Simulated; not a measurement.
## Cost against accuracy in the optics of InSe (model structure)

Settings are changed, step by step, from a base run on InSe (model structure). The cell was made here by substitution or stacking, whether or not such a phase is known.

Program: an electronic-structure code. Level of theory: DFT, PBE, plane-wave PAW, default files, scalar-relativistic, independent-particle optical response without local fields. Results are calculated unless marked as measured.

## 1. The structure

The cell holds 4 atoms: 2 In and 2 Se. Cell: a = 6.963 Å, b = 4.020 Å, c = 34.062 Å, α = 90.0°, β = 90.0°, γ = 30.0°. All Ga replaced by In in a single layer of GaSe. Vacuum lies along c. The height across the vacuum is the one that the program set for its solve, not the one typed.

## 2. Relaxation

The structure was built or cut out here, so it is relaxed before any spectrum is computed.

This step: DFT, PBE, plane-wave PAW, default files, scalar-relativistic, relaxation.

The input, input.yaml:

```yaml
crystal:
  lattice:
    - [6.96341682, 0.0, 0.0]
    - [3.48170841, 2.01016529, 0.0]
    - [0.0, 0.0, 20.7757]
  atoms:
    - { symbol: In, position: [0.66666667, 0.0, 0.43990464] }
    - { symbol: In, position: [0.66666667, 0.0, 0.56009536] }
    - { symbol: Se, position: [0.0, 0.0, 0.37651637] }
    - { symbol: Se, position: [0.0, 0.0, 0.62348363] }
  periodic: [true, true, false]
kpoints:
  mp_grid: { grid: [13, 13, 1] }
scf:
  occupations: { method: fermi_dirac, width: 0.05 }
hamiltonian:
  xc: pbe
  pseudopotentials: { kind: paw }
output:
  forces: true
  stress: true
relax:
  f_tol: 0.02
  max_steps: 50
  cell: {}
```

Started as:

```sh
dft run input.yaml --threads 4 --pin off --max-ram 8192MiB --backend cpu --events-out ev --progress --plain --runs-dir out
```

Numbers of over 12 decimals in the logs are rounded to 6 here.

Log:

```text
[...]
cell:  # Å, volume = 492.0696 Å³
    - [7.074155, -3.009862222995942e-16, 0]
    - [3.537077, 2.042133, 0]
    - [0, 0, 34.061835407164]
  atoms:
    - { symbol: In, position: [0.666667, 0, 0.263505] }
    - { symbol: In, position: [0.666667, 0, 0.346435757797] }
    - { symbol: Se, position: [3.236478549384977e-19, 0, 0.226077] }
    - { symbol: Se, position: [-3.236478549385008e-19, 0, 0.383864] }
[key lines of the parts left out:]
SCF converged after 8 iterations
Free energy (F): -22135.940339 eV
Fermi energy:    -5.154175 eV
P = ½ c Tr σ = -0.0100 N/m
```

Wall time 44 s (4 threads of Intel Xeon Platinum 8259CL at 2.50GHz (Skylake/Cascade Lake), shared host); peak memory 1.1 GiB.

With the open boundary the program solves in a cell lengthened to 34.1 Å along the normal; volumes below are of that cell.

Step by step:

| step | energy less that of the first step (eV) | largest force component (eV/Å) | volume (Å³) |
| --- | --- | --- | --- |
| 1 | 0.0000 | 2.6683 | 476.78 |
| 2 | -0.3512 | 0.5311 | 484.32 |
| 3 | -0.3697 | 0.0955 | 487.11 |
| 4 | -0.3744 | 0.0319 | 490.63 |
| 5 | -0.3748 | 0.0006 | 492.07 |
| 6* | -0.3754 | 0.0007 | 492.07 |

Relaxation steps marked * repeat the geometry before them on a plane-wave basis chosen anew for their cell, so energy and pressure can jump there.

Forces are held to the 12 operations that the run works with; a distortion that breaks them can't arise in this run.

| cell as run | before | after | change |
| --- | --- | --- | --- |
| a (Å) | 6.963 | 7.074 | +1.6 % |
| b (Å) | 4.020 | 4.084 | +1.6 % |

The atoms that moved most (Å, along periodic axes as changes of fractional coordinates times the final cell, across vacuum about the mean position):

| atom | dx | dy | dz | length |
| --- | --- | --- | --- | --- |
| In2 | 0.000 | 0.000 | 0.164 | 0.164 |
| In1 | 0.000 | 0.000 | -0.164 | 0.164 |
| Se3 | 0.000 | 0.000 | -0.122 | 0.122 |
| Se4 | 0.000 | 0.000 | 0.122 | 0.122 |

The relaxation ends with a largest force component of 7.2e-4 eV/Å.

## 3. Spectrum

The spectrum is a sum over vertical transitions between filled and empty bands at the fixed density, so many empty bands are needed.

This step: DFT, PBE, plane-wave PAW, default files, scalar-relativistic, independent-particle optical response without local fields.

The input, input.yaml:

```yaml
crystal:
  lattice:
    - [7.0741549538, 0.0, 0.0]
    - [3.5370774769, 2.0421326334, 0.0]
    - [0.0, 0.0, 20.37]
  atoms:
    - { symbol: In, position: [0.6666666667, 0.0, 0.4306633401] }
    - { symbol: In, position: [0.6666666667, 0.0, 0.5693366599] }
    - { symbol: Se, position: [0.0, 0.0, 0.3680777748] }
    - { symbol: Se, position: [0.0, 0.0, 0.6319222252] }
kpoints:
  mp_grid: { grid: [13, 13, 1] }
scf:
  occupations: { method: fixed }
hamiltonian:
  xc: pbe
  pseudopotentials: { kind: paw }
output:
  optics:
    e_range: [0, 10]
    de: 0.05
    sigma: 0.1
    nscf_kmesh: { grid: [24, 24, 1] }
    bands: { spectra_wanted_up_to: 10 }
```

Log:

```text
[...]
Crystal: 4 atoms, lattice volume = 294.272 Å³
Basis set: ecut = 420 eV, 5733 PW (Γ)
Bands: 35, of which v1, the nominal top of the filled ones, is band 29 counted from 1 (28 counted from 0)
[...]
k-points: 21 of 169 (time reversal used)
[...]
SCF 1 converged in 9 iterations: F = -22135.940326 eV  dr2 = 9.64e-12
[...]
SCF converged after 9 iterations
Free energy (F): -22135.940326 eV
[...]
Fermi energy:    -0.955751 eV
[...]
(head of the table of spectra)
# eps_inf(xx yy zz) = 4.145576 4.145576 4.194323
# eps_inf_bands = all
# eps_inf_summed_bands(xx yy zz) = 4.080334 4.080334 4.127289
# eps_inf_completed(xx yy zz) = 4.145576 4.145576 4.194323
# k_sum = mesh_cells
# eps2_relative_error = 0.0076
# eps_inf_relative_error = 0.0038
# f_sum_n_eff(xx yy zz) = 20.473721 20.473721 20.345045 of n_electrons = 58.000000
# f_sum_n_eff_momentum_only(xx yy zz) = 17.507714 17.507714 17.327744
# n_bands = 63
# n_bands_set_by = photon_energy
# valid_up_to_ev = 14.841879
# evaluated_top_ev = 63.800000
# all_electron_strengths = true
# band_completion = completed
# lanczos_steps = 9
# wanted_up_to_ev = 10.000000
# change_inside_cells = 0.0003 (estimated)
```

Run time: 88 s. Hardware: 4 threads; peak memory 1.9 GiB.

This step gave:

- static polarisability along x: 5.099 Å
- onset (0.5 % absorbance, or the direct gap if higher): 1.855 eV
- strongest absorbance peak: 4.190 eV
- peak absorbance: 24.89 %
- least direct gap on the mesh: 1.470 eV
- bands summed: 63
- spectra valid up to: 14.84 eV
- program's estimate of the k-sum error in Im epsilon: 0.76 %
- electrons in the f-sum: 20.47

The absorbance of the free sheet, E ∥ x or y has structure finer than the step of the table below, so its rows give means over 0.25 eV, whole bins alone (the curve runs from 0 to 10 eV). Peaks (eV: height): 4.200: 24.9, 5.050: 16.7, 6.100: 21.4, 8.950: 9.56.

The absorbance of the free sheet, E ∥ x or y by photon energy; means over each step:

| photon energy (eV) | absorbance of the free sheet, E ∥ x or y (%) |
| --- | --- |
| 1.50 | 0 |
| 1.75 | 0.146 |
| 2.00 | 2.11 |
| 2.25 | 2.66 |
| 2.50 | 2.62 |
| 2.75 | 4.07 |
| 3.00 | 7.11 |
| 3.25 | 9.76 |
| 3.50 | 16.3 |
| 3.75 | 23.2 |
| 4.00 | 23.6 |
| 4.25 | 22.8 |
| 4.50 | 17.0 |
| 4.75 | 13.1 |
| 5.00 | 15.3 |
| 5.25 | 13.4 |
| 5.50 | 13.6 |
| 5.75 | 16.7 |
| 6.00 | 19.1 |
| 6.25 | 17.4 |
| 6.50 | 15.3 |
| 6.75 | 13.9 |
| 7.00 | 10.5 |
| 7.25 | 8.89 |
| 7.50 | 8.35 |
| 7.75 | 8.85 |
| 8.00 | 8.41 |
| 8.25 | 6.58 |
| 8.50 | 5.46 |
| 8.75 | 7.00 |
| 9.00 | 8.33 |
| 9.25 | 6.60 |
| 9.50 | 7.92 |
| 9.75 | 7.01 |

## 4. Line width, 0.3 eV

The broadening is typed; it stands in for lifetimes and for the finite mesh, and it sets peak heights.

input.yaml, as its differences from that of step 3:

```diff
@@ -21,3 +21,3 @@
     de: 0.05
-    sigma: 0.1
+    sigma: 0.3
     nscf_kmesh: { grid: [24, 24, 1] }
```

Log:

```text
[...]
Crystal: 4 atoms, lattice volume = 294.272 Å³
Basis set: ecut = 420 eV, 5733 PW (Γ)
Bands: 35, of which v1, the nominal top of the filled ones, is band 29 counted from 1 (28 counted from 0)
[...]
k-points: 21 of 169 (time reversal used)
[...]
SCF 1 converged in 9 iterations: F = -22135.940326 eV  dr2 = 9.64e-12
[...]
SCF converged after 9 iterations
Free energy (F): -22135.940326 eV
[...]
Fermi energy:    -0.955751 eV
[...]
(head of the table of spectra)
# eps_inf(xx yy zz) = 4.153933 4.153933 4.206553
# eps_inf_bands = all
# eps_inf_summed_bands(xx yy zz) = 4.091688 4.091688 4.143406
# eps_inf_completed(xx yy zz) = 4.153933 4.153933 4.206553
# k_sum = mesh_cells
# eps2_relative_error = 0.0027
# eps_inf_relative_error = 0.0038
# f_sum_n_eff(xx yy zz) = 20.833638 20.833638 20.759202 of n_electrons = 58.000000
# f_sum_n_eff_momentum_only(xx yy zz) = 17.722599 17.722599 17.618595
# n_bands = 66
# n_bands_set_by = photon_energy
# valid_up_to_ev = 15.056270
# evaluated_top_ev = 65.600000
# all_electron_strengths = true
# band_completion = completed
# lanczos_steps = 9
# wanted_up_to_ev = 10.000000
# change_inside_cells = 0.0002 (estimated)
```

Wall time 92 s (4 threads); peak memory 1.9 GiB; 5.7 min of CPU time.

Read-outs, printed or worked out from the files:

| Item | Value |
| --- | --- |
| static polarisability along x | 5.113 Å |
| onset (0.5 % absorbance, or the direct gap if higher) | 1.746 eV |
| strongest absorbance peak | 3.996 eV |
| peak absorbance | 23.29 % |
| bands summed | 66 |
| spectra valid up to | 15.06 eV |
| program's estimate of the k-sum error in Im epsilon | 0.27 % |
| electrons in the f-sum | 20.83 |

The absorbance of the free sheet has structure finer than the step of the table below, so its rows give means over 0.25 eV, whole bins alone (the curve runs from 0 to 10 eV). Peaks (eV: height): base run 4.200: 24.9, 5.050: 16.7, 6.100: 21.4, 8.950: 9.56; line width, 0.3 eV 4.000: 23.3, 6.050: 18.2.

The runs together. Table of absorbance of the free sheet by photon energy; means over each step:

| photon energy (eV) | base run (%) | line width, 0.3 eV (%) |
| --- | --- | --- |
| 1.00 | 0 | 3.4e-5 |
| 1.25 | 0 | 0.00283 |
| 1.50 | 0 | 0.0699 |
| 1.75 | 0.146 | 0.556 |
| 2.00 | 2.11 | 1.67 |
| 2.25 | 2.66 | 2.50 |
| 2.50 | 2.62 | 3.01 |
| 2.75 | 4.07 | 4.49 |
| 3.00 | 7.11 | 7.07 |
| 3.25 | 9.76 | 10.8 |
| 3.50 | 16.3 | 16.6 |
| 3.75 | 23.2 | 21.6 |
| 4.00 | 23.6 | 23.2 |
| 4.25 | 22.8 | 21.7 |
| 4.50 | 17.0 | 17.9 |
| 4.75 | 13.1 | 14.9 |
| 5.00 | 15.3 | 14.4 |
| 5.25 | 13.4 | 14.1 |
| 5.50 | 13.6 | 14.4 |
| 5.75 | 16.7 | 16.4 |
| 6.00 | 19.1 | 18.0 |
| 6.25 | 17.4 | 17.4 |
| 6.50 | 15.3 | 15.6 |
| 6.75 | 13.9 | 13.5 |
| 7.00 | 10.5 | 11.0 |
| 7.25 | 8.89 | 9.31 |
| 7.50 | 8.35 | 8.65 |
| 7.75 | 8.85 | 8.57 |
| 8.00 | 8.41 | 8.08 |
| 8.25 | 6.58 | 6.86 |
| 8.50 | 5.46 | 6.21 |
| 8.75 | 7.00 | 6.99 |
| 9.00 | 8.33 | 7.56 |
| 9.25 | 6.60 | 7.33 |
| 9.50 | 7.92 | 7.37 |
| 9.75 | 7.01 | 6.71 |

The static polarisability goes from 5.10 to 5.11 Å, the least direct gap stays at 1.47 eV, the onset goes from 1.86 to 1.75 eV and the strongest peak goes from 4.19 to 4.00 eV, at about the same cost.

## 5. Functional PBEsol

Another local or semilocal functional on the same cell shows how much of the result is the choice of functional.

This step: DFT, PBEsol, plane-wave PAW, default files, scalar-relativistic, independent-particle optical response without local fields.

input.yaml, as its differences from that of step 4:

```diff
@@ -15,3 +15,3 @@
 hamiltonian:
-  xc: pbe
+  xc: pbesol
   pseudopotentials: { kind: paw }
@@ -21,3 +21,3 @@
     de: 0.05
-    sigma: 0.3
+    sigma: 0.1
     nscf_kmesh: { grid: [24, 24, 1] }
```

Log:

```text
[...]
Crystal: 4 atoms, lattice volume = 294.272 Å³
Basis set: ecut = 420 eV, 5733 PW (Γ)
Bands: 35, of which v1, the nominal top of the filled ones, is band 29 counted from 1 (28 counted from 0)
[...]
k-points: 21 of 169 (time reversal used)
[...]
SCF 1 converged in 10 iterations: F = -21901.071463 eV  dr2 = 1.19e-12
[...]
SCF converged after 10 iterations
Free energy (F): -21901.071463 eV
[...]
Fermi energy:    -1.024362 eV
[...]
(head of the table of spectra)
# eps_inf(xx yy zz) = 4.243601 4.243601 4.238664
# eps_inf_bands = all
# eps_inf_summed_bands(xx yy zz) = 4.178370 4.178370 4.171801
# eps_inf_completed(xx yy zz) = 4.243601 4.243601 4.238664
# k_sum = mesh_cells
# eps2_relative_error = 0.0077
# eps_inf_relative_error = 0.0038
# f_sum_n_eff(xx yy zz) = 20.514116 20.514116 20.402080 of n_electrons = 58.000000
# f_sum_n_eff_momentum_only(xx yy zz) = 17.536806 17.536806 17.365715
# n_bands = 63
# n_bands_set_by = photon_energy
# valid_up_to_ev = 14.836286
# evaluated_top_ev = 63.950000
# all_electron_strengths = true
# band_completion = completed
# lanczos_steps = 9
# wanted_up_to_ev = 10.000000
# change_inside_cells = 0.0003 (estimated)
```

Wall time 89 s (4 threads); peak memory 1.9 GiB; 5.5 min of CPU time.

Numbers from this step:

```
static polarisability along x                         : 5.258 Å
onset (0.5 % absorbance, or the direct gap if higher) : 1.802 eV
strongest absorbance peak                             : 3.828 eV
peak absorbance                                       : 25.12 %
least direct gap on the mesh                          : 1.414 eV
bands summed                                          : 63
spectra valid up to                                   : 14.84 eV
program's estimate of the k-sum error in Im epsilon   : 0.77 %
electrons in the f-sum                                : 20.51
```

The absorbance of the free sheet has structure finer than the step of the table below, so its rows give means over 0.5 eV, whole bins alone (the curve runs from 0 to 10 eV). Peaks (eV: height): base run 4.20: 24.9, 5.05: 16.7, 6.10: 21.4, 8.95: 9.56; functional PBEsol 3.85: 25.0, 5.05: 16.9, 6.05: 21.5, 8.90: 9.47.

The runs together. Absorbance of the free sheet against photon energy; means over each step:

| photon energy (eV) | base run (%) | functional PBEsol (%) |
| --- | --- | --- |
| 1.0 | 0 | 0 |
| 1.5 | 0.00122 | 0.00922 |
| 2.0 | 1.80 | 2.08 |
| 2.5 | 2.72 | 2.94 |
| 3.0 | 6.99 | 7.75 |
| 3.5 | 16.7 | 17.8 |
| 4.0 | 23.7 | 23.9 |
| 4.5 | 17.2 | 16.3 |
| 5.0 | 14.4 | 14.5 |
| 5.5 | 13.9 | 14.7 |
| 6.0 | 18.5 | 18.6 |
| 6.5 | 15.5 | 14.9 |
| 7.0 | 10.6 | 10.0 |
| 7.5 | 8.50 | 8.37 |
| 8.0 | 8.30 | 7.94 |
| 8.5 | 5.77 | 5.86 |
| 9.0 | 7.70 | 7.50 |
| 9.5 | 7.59 | 7.52 |

The static polarisability goes from 5.10 to 5.26 Å, the least direct gap goes from 1.47 to 1.41 eV, the onset goes from 1.86 to 1.80 eV and the strongest peak goes from 4.19 to 3.83 eV, at about the same cost.

## 6. Cost and result

Times are for 4 threads of Intel Xeon Platinum 8259CL at 2.50GHz (Skylake/Cascade Lake), shared host. Results by setting:

| no. | run | static polarisability along x (Å) | strongest absorbance peak (eV) | onset (0.5 % absorbance, or the direct gap if higher) (eV) | least direct gap on the mesh (eV) | time | memory (GiB) |
| --- | --- | --- | --- | --- | --- | --- | --- |
| 1 | spectrum | 5.099 | 4.190 | 1.855 | 1.470 | 88 s | 1.9 |
| 2 | line width, 0.3 eV | 5.113 | 3.996 | 1.746 | 1.470 | 92 s | 1.9 |
| 3 | functional PBEsol | 5.258 | 3.828 | 1.802 | 1.414 | 89 s | 1.9 |

## 7. What came out

```yaml
static_polarisability_along_x: 5.10 Å
onset_0p5_absorbance_or_the_direct_gap_if_higher: 1.86 eV
strongest_absorbance_peak: 4.19 eV
peak_absorbance: 24.9 %
```

What this shows: The static polarisability moves most in “functional PBEsol” (+3 %). It changes by under 1 % in “line width, 0.3 eV”. In the base run the highest peak of the absorbance is 24.9 % of normally incident light, at 4.19 eV (E ∥ x, up to 10 eV). Across the runs of step 6 the static polarisability along x runs from 5.10 Å (spectrum) to 5.26 Å (functional PBEsol). Excitons and phonon-assisted transitions are missing, and so are local fields; PBE gaps are as a rule too small, which pulls the onset down and the polarisability up. In the base run ε includes the program's bounded estimate of what the bands above those summed add. Spin-orbit coupling is left out although heavy atoms are present. In the base run the cell is 20.4 Å high, and the in-plane polarisability is (ε − 1) times that height over 4π; a run in another cell uses its own height. Besides steps told in other documents, this task had 2 steps that the program refused or didn't finish and 1 step that ran out of time; those not told in a step above aren't shown.

[Logs are printed without paths, hosts, clocks, repeated set-up lines and the standing remarks that a program may print on its own settings, such as how far it seeks lower states.]

[Hosts, paths, dates, database ids (printed as entryN), source tags and the programs' standing remarks are cut or masked in the printed files.]
